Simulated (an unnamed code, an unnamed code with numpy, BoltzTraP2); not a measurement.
# How the level of theory moves the band edges of GaAs, part 2 of 2

Which level of theory is worth its cost for the band edges of GaAs?

unnamed code; DFT LDA, scalar-relativistic, plane waves, PAW (the session's first sound run).

So far, gap on the ground-state mesh (eV): step 2 (the cell as tabulated, LDA) 0.285; step 7 (BLYP, other band count) 0.352; step 8 (r2SCAN, cutoff 500 eV) 1.02; step 9 (r2SCAN, cutoff 500 eV, other band count) 1.02; step 10 (PBE) 0.516.

## 11. Effective masses, PBE (continued)

Principal masses from central differences at 0.008 and 0.03 1/Å; none where several bands meet, where no mass tensor could be fitted or where the gap at the point is too small for a parabola. Band extrema:

| band | point | k1 | k2 | k3 | valleys in the zone | degeneracy | E - E_VBM (eV) | direct gap there (eV) | m1 (m_e) | m2 (m_e) | m3 (m_e) | DOS mass of one valley (m_e) | conductivity mass (m_e) | non-parabolicity (1/eV) |
| --- | --- | --- | --- | --- | --- | --- | --- | --- | --- | --- | --- | --- | --- | --- |
| conduction | Γ | 0 | 0 | 0 | 1 | 1 | 0.5163 | 0.5163 | 0.0304 | 0.0304 | 0.0304 | 0.0304 | 0.0304 | 1.9 |
| conduction | L | 0 | 0 | -0.5 | 4 | 1 | 1.004 | 2.144 | 0.103 | 0.103 | 1.74 | 0.263 | 0.149 | 0.46 |
| conduction | Γ-X 0.85 | 0 | 0.4265 | 0.4265 | 6 | 1 | 1.421 | 4.005 | 0.217 | 0.217 | 1.07 | 0.369 | 0.295 | - |
| valence | Γ | 0 | 0 | 0 | 1 | 3 | 0 | 0.5163 | - | - | - | - | - | - |

The gap goes from 0.28 eV at the first level to 0.52 eV.

## 12. Ground state, PBEsol

The same cell under PBEsol, so that only the level of theory changes.

This step: DFT PBEsol, scalar-relativistic, plane waves, PAW (unnamed code).

The input, input.yaml:

```yaml
crystal:
  lattice:
    - [0.0, 2.82685, 2.82685]
    - [2.82685, 0.0, 2.82685]
    - [2.82685, 2.82685, 0.0]
  atoms:
    - { symbol: Ga, position: [0.0, 0.0, 0.0] }
    - { symbol: As, position: [0.75, 0.75, 0.75] }
kpoints:
  mp_grid: { grid: [12, 12, 12] }
hamiltonian:
  xc: pbesol
scf:
  occupations: { method: gaussian, width: 0.01 }
output:
  forces: true
  stress: true
  eigenvalues: true
  populations: true
```

Started as:

```
$ dft run input.yaml --threads 4 --pin off --max-ram 9216MiB --backend cpu --events-out ev --progress --plain --runs-dir out
```

Wall time 1.3 s (4 threads of Intel Xeon Platinum 8375C at 2.90GHz (Ice Lake), shared host); peak memory 0.47 GiB.

This step gave:

* free energy: -8556.8598 eV
* pressure: 0.2069 GPa
* energy per atom: -4278.4299 eV
* gap on the ground-state mesh: 0.4422 eV
* direct gap on the ground-state mesh: 0.4422 eV

Against step 10 (now PBEsol), the gap on the ground-state mesh goes from 0.516 to 0.442 eV and the pressure goes from 3.29 GPa to 0.207 GPa.

## 13. Effective masses, PBEsol

The geometry of step 11 again, with the functional changed.

input.yaml, the sections that differ from step 12:

```yaml
scf:
  occupations: { method: gaussian, width: 0.01 }
  n_extra_bands: 8
output:
  eigenvalues: true
  eigenstates:
    kpoints:
      - [0.0, 0.0, 0.0]
      - [0.0, 0.003599257, 0.003599257]
      - [0.003599257, 0.0, 0.003599257]
      - [0.003599257, 0.003599257, 0.0]
      - [0.002545059, 0.002545059, 0.005090118]
      - [-0.002545059, 0.002545059, 0.0]
      - [0.002545059, 0.005090118, 0.002545059]
      - [-0.002545059, 0.0, 0.002545059]
      [... 204 more points cut here ...]
checkpoint:
  read: start.run
  write: ck
  compress: false
  write_wavefunctions: false
  write_every: 100000
# crystal, kpoints, hamiltonian: as in step 12
```

The job ended after 3 s (4 threads; peak memory 0.44 GiB; 11 s of CPU time).

This step gave:

* gap: 0.4422 eV
* least direct gap at the extrema: 0.4422 eV

Principal masses from central differences at 0.008 and 0.03 1/Å; none where several bands meet, where no mass tensor could be fitted or where the gap at the point is too small for a parabola. Band extrema:

| band | point | k1 | k2 | k3 | valleys in the zone | degeneracy | E - E_VBM (eV) | direct gap there (eV) | m1 (m_e) | m2 (m_e) | m3 (m_e) | DOS mass of one valley (m_e) | conductivity mass (m_e) | non-parabolicity (1/eV) |
| --- | --- | --- | --- | --- | --- | --- | --- | --- | --- | --- | --- | --- | --- | --- |
| conduction | Γ | 0 | 0 | 0 | 1 | 1 | 0.4422 | 0.4422 | 0.0262 | 0.0262 | 0.0262 | 0.0262 | 0.0262 | 2.2 |
| conduction | L | 0 | 0 | -0.5 | 4 | 1 | 0.9293 | 2.075 | 0.0992 | 0.0992 | 1.72 | 0.257 | 0.145 | 0.47 |
| conduction | Γ-X 0.86 | 0 | 0.4304 | 0.4304 | 6 | 1 | 1.318 | 3.929 | 0.214 | 0.214 | 1.13 | 0.373 | 0.294 | - |
| valence | Γ | 0 | 0 | 0 | 1 | 3 | 0 | 0.4422 | - | - | - | - | - | - |

The gap goes from 0.28 eV at the first level to 0.44 eV.

## 14. The levels side by side

This step: a comparison of the levels above (unnamed code with numpy post-processing).

Conductivity masses. Electrons: from the curvature at the edge. Holes: thermal values at 300 K, over all valleys and branches. CPU times add up the ground-state, band and mass runs of each level on shared hosts; where the first level's ground state is a relaxation, they do not compare like with like.

| level | gap (eV) | VBM | CBM | electron conductivity mass (mₑ) | hole conductivity mass (mₑ) | CPU (s) |
| --- | --- | --- | --- | --- | --- | --- |
| LDA, PAW | 0.285 | Γ | Γ | 0.0175 | 0.372 | 27 |
| PBE, spin-orbit coupling, PAW | 0.408 | Γ | Γ | 0.0282 | 0.422 | 190 |
| BLYP, PAW | 0.352 | Γ | Γ | 0.0214 | 0.389 | 28 |
| r2SCAN, PAW | 1.016 | Γ | Γ | 0.0532 | 0.389 | 59 |
| PBE, PAW | 0.516 | Γ | Γ | 0.0304 | 0.376 | 37 |
| PBEsol, PAW | 0.442 | Γ | Γ | 0.0262 | 0.37 | 37 |

## 15. Outcome

```yaml
lda_paw: gap 0.28 eV, Γ to Γ, electron conductivity mass 0.0175 mₑ
pbe_spin_orbit_coupling_paw: gap 0.41 eV, Γ to Γ, electron conductivity mass 0.0282 mₑ
blyp_paw: gap 0.35 eV, Γ to Γ, electron conductivity mass 0.0214 mₑ
r2scan_paw: gap 1.02 eV, Γ to Γ, electron conductivity mass 0.0532 mₑ
pbe_paw: gap 0.52 eV, Γ to Γ, electron conductivity mass 0.0304 mₑ
pbesol_paw: gap 0.44 eV, Γ to Γ, electron conductivity mass 0.0262 mₑ
```

**Reading.** The electron mass follows the gap, from 0.018 to 0.053 mₑ, so it needs a level that gets the gap right. At the common cell the levels leave pressures from -1.9 to 6.8 GPa; each relaxed on its own would give another gap. Spin–orbit coupling changes the gap by -0.11 eV. The widest gap comes from a level without spin–orbit coupling, which acts on the edges that have heavy-atom p or d character. Every level here is semilocal, and such functionals tend to give gaps that are too small, so their spread is no measure of the error. All levels share one cell, so the differences come from the level of theory, with the cutoffs and files that go with it.

Comparison with the measured values:

```
                  quantity  measured              LDA   PBE spin-orbit             BLYP           r2SCAN              PBE           PBEsol
band gap (direct gap) (eV)     1.418  0.28 (-1.13 eV)  0.41 (-1.01 eV)  0.35 (-1.07 eV)  1.02 (-0.40 eV)  0.52 (-0.90 eV)  0.44 (-0.98 eV)
```

Cost of the run behind each value, in core time: LDA 11 s, PBE spin-orbit 58 s, BLYP 11 s, r2SCAN 19 s, PBE 11 s, PBEsol 12 s.

Measured values from arxiv:0805.2212 (2008).

Verdict: For the band gap, of the levels listed nearest comes r2SCAN (-0.40 eV, a clear miss) and farthest LDA (-1.13 eV, a clear miss). Local and semilocal functionals usually give gaps below the measured ones. An optical gap can lie under the band gap by the exciton's binding. Zero-point and thermal motion shift the measured gap. No cell relaxation is part of this session.

[Launcher and loader lines and one remark on files are left out of these logs.]

[Logs are printed without paths, hosts, clocks, repeated set-up lines and the standing remarks that a program may print on its own settings, such as how far it seeks lower states.]

[Hosts, paths, dates, database ids (printed as entryN), source tags and the programs' standing remarks are cut or masked in the printed files.]
